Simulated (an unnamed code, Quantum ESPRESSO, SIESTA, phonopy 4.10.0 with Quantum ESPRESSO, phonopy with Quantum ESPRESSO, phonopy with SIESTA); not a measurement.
## LiH (Fm-3m): bases and programs for finite displacements

Aim: the phonons of LiH (Fm-3m) from the forces of several programs and bases.

Method: DFT PBE, scalar-relativistic, plane waves, JTH PAW pseudopotentials (first level), in Quantum ESPRESSO 7.5.

The database entry behind the starting cell differs from later determinations by our own check (the deuteride, about 0.2 % short), so it need not match the best structure at ambient conditions.

## 1. The starting structure

Symmetry: Fm-3m, No. 225, cubic system. Conventional cell: a = 4.074 Å, b = 4.074 Å, c = 4.074 Å, α = 90.00°, β = 90.00°, γ = 90.00°. Li has 6 H at 2.04 Å nearest. H has 6 Li at 2.04 Å nearest. Farther neighbours are not listed.

Structure file:

```cif
data_structure
_symmetry_space_group_name_H-M 'Fm-3m'
_symmetry_Int_Tables_number 225
_cell_length_a 4.0735
_cell_length_b 4.0735
_cell_length_c 4.0735
_cell_angle_alpha 90.000
_cell_angle_beta 90.000
_cell_angle_gamma 90.000
_cell_volume 67.59
loop_
_atom_site_label
_atom_site_type_symbol
_atom_site_symmetry_multiplicity
_atom_site_Wyckoff_symbol
_atom_site_fract_x
_atom_site_fract_y
_atom_site_fract_z
_atom_site_occupancy
Li1 Li 4 a 0.00000 0.00000 0.00000 1
H1 H 4 b 0.00000 0.50000 0.00000 1
```

## 2. A probe with smearing

A cheap run with smearing and empty bands tells whether the crystal has a gap, which sets the smearing width and the k meshes later on.

This step: DFT PBE, scalar-relativistic, plane waves, PAW; PAW set soft_1 (unnamed code).

Contents of input.yaml:

```yaml
crystal:
  lattice:
    - [-2.03675, 0.0, 2.03675]
    - [0.0, 2.03675, 2.03675]
    - [-2.03675, 2.03675, 0.0]
  atoms:
    - { symbol: Li, position: [0.0, 0.0, 0.0] }
    - { symbol: H, position: [0.5, 0.5, 0.5] }
kpoints:
  mp_grid: { grid: [8, 8, 8] }
hamiltonian:
  xc: pbe
  pseudopotentials: { kind: paw, paw: { folder: soft_1 } }
scf:
  occupations: { method: gaussian, width: 0.1 }
output:
  forces: true
  stress: true
  eigenvalues: true
```

Launch:

```
> dft run input.yaml --threads 4 --pin off --max-ram 9216MiB --backend cpu --events-out ev --progress --plain --runs-dir out
```

Numbers of over 12 decimals in the logs are rounded to 6 here.

What it wrote:

```text
Engine: dft, aarch64-unknown-linux-gnu
Pseudopotentials: kind: paw
Pseudopotential: Li, paw, valence charge 3, recommended cutoff 420 eV (normal), soft_1/Li.paw
Pseudopotential: H, paw, valence charge 1, recommended cutoff 420 eV (normal), soft_1/H.paw
Functional definition: PBE
  parameter kappa = 0.804
  parameter beta = 0.066725
  exchange = pbe_x(kappa = kappa, mu = beta*pi^2/3)
  correlation = pbe_c(beta = beta)
Crystal: 2 atoms, lattice volume = 16.898 Å³
Basis set: ecut = 420 eV, 331 PW (Γ), exchange–correlation on 40×40×40 points (8 copies of the dense FFT grid, shifted against one another)
Bands: 6, of which v1, the nominal top of the filled ones, is band 2 counted from 1 (1 counted from 0)
Symmetry: 48 space group operations
Space group: Fm-3m (ITA 225), of the structure as read, at distance tolerance 2.6e-5 Å
k-points: 29 of 512
Non-local potential: Li, projectors of the file, l = 0: 3, l = 1: 2, l = 2: 1
[...]
E_vpaw       = -18.335262  (= ΣTr[D̂ρ^β])
  E_aug_tail   = -0.000530  (compensation charges beyond the density's cutoff)
  E_ewald      = -92.592916
  E_smearing   = -0.000000  (= −TS)
  E_closure    = 0.000000  (closes the sum)
  Σ components = -221.387978   (vs F -221.387978, Δ=0.00e0)
--- Forces (eV/Å), atoms counted from 1 ---
  atom   1  Li     0.00000000     0.00000000    -0.00000000
  atom   2  H     -0.00000000    -0.00000000     0.00000000
  max |Σ_I F_I| component: 6.81e-31 eV/Å
--- Stress (GPa, compression-positive) ---
       -1.638115      -0.000000       0.000000
        0.000000      -1.638115       0.000000
       -0.000000       0.000000      -1.638115
  P = ⅓ Tr σ = -1.6381 GPa (-16.381 kbar)
--- Band table (eV; the first three rows and the last of 29) ---
  k-point 0: bands = ["-43.8594", "-4.7962", "15.9396", "17.8579", "17.8579", "17.8579"]
  k-point 1: bands = ["-43.8538", "-4.5248", "13.8899", "16.5159", "17.3327", "17.3327"]
  k-point 2: bands = ["-43.8402", "-3.7465", "9.9212", "15.0569", "16.6655", "16.6655"]
  k-point 28: bands = ["-43.8089", "0.2590", "5.6949", "5.6949", "11.8614", "17.5766"]
[key lines of the parts left out:]
SCF converged after 6 iterations
Free energy (F): -221.387978 eV
Fermi energy:    1.972850 eV
```

Elapsed: 0.25 s, on 4 threads of Arm Neoverse V1, shared host; peak memory 0.23 GiB.

Numbers from this step:

```yaml
pressure: -1.638 GPa
gap_on_the_k_mesh: 3.018 eV
volume_per_atom: 8.449 Å³
```

A gap of 3.0 eV opens on this mesh, so the crystal is taken as an insulator; the start stands at -1.6 GPa.

## 3. The level's own cell, Quantum ESPRESSO PBE

A level has its own equilibrium cell, which is sought here; levels that aren't relaxed below take the first one's cell. Plane waves with JTH PAW potentials: the basis doesn't move with the atoms and converges with the cutoff.

This step: DFT PBE, scalar-relativistic, plane waves, JTH PAW pseudopotentials (Quantum ESPRESSO 7.5).

Contents of relax.py:

```python
import os
import numpy as np
from ase.io import read, write
from ase.calculators.espresso import Espresso, EspressoProfile
from ase.constraints import FixSymmetry
from ase.optimize import BFGS
from ase.filters import FrechetCellFilter

def calculator(label):
    return Espresso(profile=EspressoProfile(command='mpirun -n 4 pw.x -nk 4', pseudo_dir=os.path.abspath('pseudo')), directory=label,
                    pseudopotentials={'Li': 'Li.upf', 'H': 'H.upf'}, kpts=(8, 8, 8),
                    input_data=dict(ecutwfc=68.0, ecutrho=340.0, occupations='smearing', smearing='gaussian', degauss=0.002, conv_thr=1e-10,
                                    mixing_beta=0.7, electron_maxstep=200, tprnfor=True, tstress=True))

atoms = read('POSCAR')
atoms.set_constraint(FixSymmetry(atoms, symprec=1e-3))
atoms.calc = calculator('relax')
opt = BFGS(FrechetCellFilter(atoms), trajectory='relax.traj')
if not opt.run(fmax=0.002, steps=80):
    raise RuntimeError('relaxation not converged')
print('cell', atoms.cell.cellpar().round(4), 'volume per atom', round(atoms.get_volume() / len(atoms), 4))
```

Contents of POSCAR:

```
Li H 
 1.0000000000000000
    -2.0367500000000001    0.0000000000000000    2.0367500000000001
     0.0000000000000000    2.0367500000000001    2.0367500000000001
    -2.0367500000000001    2.0367500000000001    0.0000000000000000
 Li  H  
   1   1
Direct
 -0.0000000000000000  0.0000000000000000 -0.0000000000000000
  0.5000000000000000  0.5000000000000000  0.5000000000000000
```

Launch:

```
> python relax.py
```

What it wrote:

```text
[clock times left out]
Step          Energy          fmax
BFGS:    0     -221.381885        0.081114
BFGS:    1     -221.382160        0.078116
BFGS:    2     -221.385594        0.002361
BFGS:    3     -221.385598        0.000074
cell [ 2.8369  2.8369  2.8369 60.     60.     60.    ] volume per atom 8.0718
```

Step by step:

```
step  energy less that of the first step (eV)  volume (Å³)
   1                                   0.0000        16.90
   2                                  -0.0003        16.87
   3                                  -0.0037        16.12
   4                                  -0.0037        16.14
```

```
conventional cell, symmetrised  before  after  change
                         a (Å)   4.074  4.012  -1.5 %
                         b (Å)   4.074  4.012  -1.5 %
                         c (Å)   4.074  4.012  -1.5 %
              volume (Å³/atom)    8.45   8.07  -4.5 %
```

Final coordinates:

```cif
data_structure
_symmetry_space_group_name_H-M 'P 1'
_symmetry_Int_Tables_number 1
_cell_length_a 2.8369
_cell_length_b 2.8369
_cell_length_c 2.8369
_cell_angle_alpha 60.000
_cell_angle_beta 60.000
_cell_angle_gamma 60.000
_cell_volume 16.14
loop_
_atom_site_label
_atom_site_type_symbol
_atom_site_fract_x
_atom_site_fract_y
_atom_site_fract_z
_atom_site_occupancy
Li1 Li 0.00000 0.00000 0.00000 1
H2 H 0.50000 0.50000 0.50000 1
```

Numbers from this step:

| Quantity | Value |
| --- | --- |
| volume per atom | 8.072 Å³ |

The cutoff is raised for this step, since the stress converges more slowly than the forces and a low one would shrink the cell.

## 4. Forces on displaced supercells, Quantum ESPRESSO PBE (own cell)

Moving one atom of a 2×2×2 supercell by 0.02 Å and reading all forces gives a row of force constants; symmetry keeps the number of cells small.

Contents of forces.py:

```python
import os
import numpy as np
from ase.io import read, write
from ase.calculators.espresso import Espresso, EspressoProfile
from glob import glob

def calculator(label):
    return Espresso(profile=EspressoProfile(command='mpirun -n 4 pw.x -nk 4', pseudo_dir=os.path.abspath('pseudo')), directory=label,
                    pseudopotentials={'Li': 'Li.upf', 'H': 'H.upf'}, kpts=(4, 4, 4),
                    input_data=dict(ecutwfc=50.0, ecutrho=250.0, occupations='smearing', smearing='gaussian', degauss=0.002, conv_thr=1e-10,
                                    mixing_beta=0.7, electron_maxstep=200, tprnfor=True, tstress=False))

forces = []
for name in sorted(glob('POSCAR-*')):
    atoms = read(name, format='vasp')
    atoms.calc = calculator(name.replace('POSCAR', 'disp'))
    forces.append(atoms.get_forces())
    print(name, 'energy', round(atoms.get_potential_energy(), 6), 'eV  largest force', round(float(abs(forces[-1]).max()), 5), 'eV/A', flush=True)
np.save('forces.npy', np.array(forces))
```

Contents of POSCAR:

```
Li H 
 1.0000000000000000
    -2.0059641000000004    0.0000000000000000    2.0059641000000008
     0.0000000000000000    2.0059641000000012    2.0059641000000008
    -2.0059641000000004    2.0059641000000012    0.0000000000000000
 Li  H  
   1   1
Direct
  0.0000000000000000  0.0000000000000000 -0.0000000000000000
  0.5000000000000000  0.5000000000000000  0.5000000000000000
```

Contents of displace.py:

```python
import phonopy
from phonopy.interface.calculator import read_crystal_structure, write_supercells_with_displacements

cell, info = read_crystal_structure('POSCAR', interface_mode='vasp')
ph = phonopy.Phonopy(cell, supercell_matrix=[2, 2, 2], primitive_matrix='P')
ph.generate_displacements(distance=0.02)
write_supercells_with_displacements('vasp', ph.supercell, ph.supercells_with_displacements)
ph.save('phonopy_disp.yaml')
print(len(ph.supercells_with_displacements), 'displaced supercells of', len(ph.supercell), 'atoms')
```

Launch:

```
> python displace.py
> python forces.py
```

What it wrote:

```text
POSCAR-001 energy -1771.04964 eV  largest force 0.04355 eV/A
POSCAR-002 energy -1771.04972 eV  largest force 0.0378 eV/A
```

The largest force components lie between 0.038 and 0.044 eV/Å. The forces are taken at 50 Ry, well under the cutoff of the relaxation, so they carry a larger basis error.

## 5. Force constants by phonopy, Quantum ESPRESSO PBE (own cell)

Forces over shifts give the constants, symmetry fills in the rest, and the drift of the forces is removed so that the acoustic modes vanish at Γ. Only wavevectors that fit the supercell are exact.

Contents of phonons.py:

```python
import numpy as np
import phonopy

ph = phonopy.load('phonopy_disp.yaml', produce_fc=False, is_nac=False)
f = np.load('forces.npy')
ph.forces = f - f.mean(axis=1, keepdims=True)
ph.produce_force_constants()
ph.symmetrize_force_constants()
ph.run_mesh([2, 2, 2], is_gamma_center=True)
for q, w, x in zip(ph.mesh.qpoints, ph.mesh.weights, ph.mesh.frequencies):
    print('q', np.round(q, 4), 'weight', w, 'THz', np.round(x, 3))
ph.run_mesh([15, 15, 15], is_gamma_center=True)
ph.run_thermal_properties(temperatures=[100, 300], cutoff_frequency=0.05)
for t, F, S, C in zip(*ph.thermal_properties.thermal_properties):
    print(f'T {t:.0f} K  F {F:.3f} kJ/mol  S {S:.3f} J/K/mol  Cv {C:.3f} J/K/mol')
```

Launch:

```
> python phonons.py
```

What it wrote:

```text
q [0. 0. 0.] weight 1 THz [ 0.     0.     0.    17.374 17.374 17.374]
q [-0.5  0.   0. ] weight 4 THz [ 8.059  8.059 15.556 23.038 23.038 31.881]
q [-0.5 -0.5  0. ] weight 3 THz [ 9.319  9.319 12.324 24.516 24.516 30.897]
T 100 K  F 21.042 kJ/mol  S 1.981 J/K/mol  Cv 5.901 J/K/mol
T 300 K  F 19.001 kJ/mol  S 19.326 J/K/mol  Cv 27.755 J/K/mol
```

Worked out from the results:

* share of modes beyond 3i cm⁻¹ on the dense interpolated mesh: 0
* lowest frequency on the path: 0 cm⁻¹
* highest optical zone-centre mode (no LO-TO term): 579.5 cm⁻¹
* lowest optical zone-centre mode: 579.5 cm⁻¹
* lowest mode on the q mesh (acoustic ones at the zone centre apart): 268.8 cm⁻¹

No LO-TO term; unit eigenvectors of the mass-weighted matrix. The modes at Γ (shares of kinetic energy by element, %):

```
mode  frequency (cm⁻¹)  symmetry  Li %  H %
   1               0.0       T1u    87   13
   2               0.0       T1u    87   13
   3               0.0       T1u    87   13
   4             579.5       T1u    13   87
   5             579.5       T1u    13   87
   6             579.5       T1u    13   87
```

Displacements in mode 5 (579.5 cm⁻¹), the largest set to 1:
```
Li1  0.02  0.00 -0.15
H2  -0.14 -0.01  1.00
```

Frequencies (cm⁻¹) at each irreducible wavevector; negative means imaginary. Frequencies by wavevector:

```
q (fractions)  star  mode 1  mode 2  mode 3  mode 4  mode 5  mode 6
        0 0 0     1       0       0       0   579.5   579.5   579.5
     -0.5 0 0     4   268.8   268.8   518.9   768.5   768.5    1063
  -0.5 -0.5 0     3   310.8   310.8   411.1   817.8   817.8    1031
```

Phonopy, no LO-TO term. Phonon branches along the path, in cm⁻¹:

```
    point  branch 1  branch 2  branch 3  branch 4  branch 5  branch 6
        Γ         0         0         0       580       580       580
  halfway       264       264       328       725       725       849
        X       311       311       411       818       818      1031
  halfway       306       336       409       816       847      1020
        U       292       389       402       807       911       989
jump to K       292       389       402       807       911       989
  halfway       200       300       394       697       768       889
        Γ         0         0         0       580       580       580
  halfway       202       202       380       677       677       851
        L       269       269       519       768       768      1063
  halfway       282       331       469       791       862      1016
        W       333       384       384       836       946       946
  halfway       322       339       407       827       861      1010
        X       311       311       411       818       818      1031
```

The phonon branches as a text plot (rows in cm⁻¹):

```
   1041 |           ****                        ******         **
    997 |         **    **                     *      **    ***
    953 |        *        ******              *         ****
    908 |       *        *   *  *            *         **   *
    864 |      *        *     *             *         *      **
    820 |          *********   * *                   * **********
    775 |     * ***         **  * *        *    *******
    731 |    * *              ** *        *   **
    687 |   * *                 ****     *  **
    642 |  ***                    ***   * **
    598 |***                       *******
    554 |
    510 |                                       *****
    465 |                                     **     **
    421 |          *************             *         ***   ****
    377 |       ***      *****  **          *          ******
    332 |      *    *****     **           *         **  ********
    288 |     * ****  *******   * *       *      ********
    244 |    ***             **  ***         ****
    199 |   **                 **        * **
    155 |  **                    ****   * *
    111 |  *                       **    *
     66 | *                         *** *
     22 |*                           ***
         Γ           X  U|K            Γ         L        W     X
```

The phonon density of states has structure finer than the step of the table below, so its rows give means over 50 cm⁻¹, whole bins alone (the curve runs from -10 to 1103 cm⁻¹). Peaks (cm⁻¹: height): H 802.1: 0.0159, 991.1: 0.0119; Li 298.0: 0.0184, 410.0: 0.0126.

Phonopy on the run's constants, 21x21x21 mesh, Gaussian sigma 8.0 cm-1. Phonon density of states against wavenumber; means over each step; values in 1/cm⁻¹/cell:

```
wavenumber (cm⁻¹)        H       Li
               50   1.0e-5   7.8e-5
              100   4.3e-5   3.7e-4
              150   9.1e-5  0.00116
              200   1.4e-4  0.00317
              250   1.4e-4   0.0102
              300   9.6e-5   0.0166
              350   3.9e-5  0.00914
              400   3.8e-5  0.00913
              450   1.6e-5  0.00715
              500   5.1e-7  0.00234
              550   1.2e-5   3.0e-5
              600   7.8e-4   8.2e-5
              650  0.00208   1.4e-4
              700  0.00390   1.3e-4
              750  0.00893   1.1e-4
              800   0.0145   6.8e-5
              850  0.00703   3.1e-5
              900  0.00549   2.0e-5
              950  0.00553   2.0e-5
             1000  0.00936   1.7e-5
             1050  0.00178   9.2e-7
```

The lowest mode on the 2×2×2 mesh, acoustic ones at Γ apart, lies at 269 cm⁻¹.

## 6. Forces on displaced supercells, SIESTA PBE DZP

Strictly confined atomic orbitals (DZP) keep the basis small; forces then carry an error of the basis and a ripple from the real-space grid.

This step: DFT PBE, numerical atomic orbitals (DZP), PseudoDojo norm-conserving pseudopotentials converted to PSML (SIESTA 5.4.2).

Contents of forces.py:

```python
import os
import numpy as np
from ase.io import read, write
from ase.units import Rydberg
from ase.calculators.siesta import Siesta
from ase.calculators.siesta.parameters import Species
from glob import glob

def calculator(label):
    return Siesta(label='siesta', directory=label, command='mpirun -n 4 siesta < PREFIX.fdf > PREFIX.out', xc='PBE', basis_set='DZP',
                  energy_shift=0.002 * Rydberg, mesh_cutoff=800 * Rydberg, spin='non-polarized', pseudo_path=os.path.abspath('pseudo'), symlink_pseudos=True,
                  species=[Species(symbol=e, basis_set='DZP', pseudopotential=e + '.psml') for e in ['Li', 'H']],
                  fdf_arguments={'kgrid.MonkhorstPack': ['4 0 0 0.0', '0 4 0 0.0', '0 0 4 0.0'], 'SCF.DM.Tolerance': 1e-6, 'MaxSCFIterations': 200, 'SCF.MustConverge': True,
                                 'ElectronicTemperature': '0.01 eV', 'SCF.Mixer.Weight': 0.2, 'SCF.Mixer.History': 8, 'Diag.ParallelOverK': True, 'PAO.Polarization.NonPerturbative': True,
                                 'Grid.CellSampling': ['0.5 0.5 0.0', '0.5 0.0 0.5', '0.0 0.5 0.5']})

forces = []
for name in sorted(glob('POSCAR-*')):
    atoms = read(name, format='vasp')
    atoms.calc = calculator(name.replace('POSCAR', 'disp'))
    forces.append(atoms.get_forces())
    print(name, 'energy', round(atoms.get_potential_energy(), 6), 'eV  largest force', round(float(abs(forces[-1]).max()), 5), 'eV/A', flush=True)
np.save('forces.npy', np.array(forces))
```

POSCAR is that of step 4.

displace.py is that of step 4.

Launch:

```
> python displace.py
> python forces.py
```

What it wrote:

```text
POSCAR-001 energy -1701.121677 eV  largest force 0.04631 eV/A
POSCAR-002 energy -1701.121774 eV  largest force 0.0394 eV/A
```

Worked out from the results:

| Quantity | Value |
| --- | --- |
| net force left over, by displaced cell | 6.00e-5, 3.00e-5 eV/Å |

The largest force components lie between 0.039 and 0.046 eV/Å.

[end of part 1 of 3]

[Host names and launcher messages were left out of these logs when they were recorded.]

[Logs are printed without paths, hosts, clocks, repeated set-up lines and the standing remarks that a program may print on its own settings, such as how far it seeks lower states.]

[Hosts, paths, dates, database ids (printed as entryN), source tags and the programs' standing remarks are cut or masked in the printed files.]
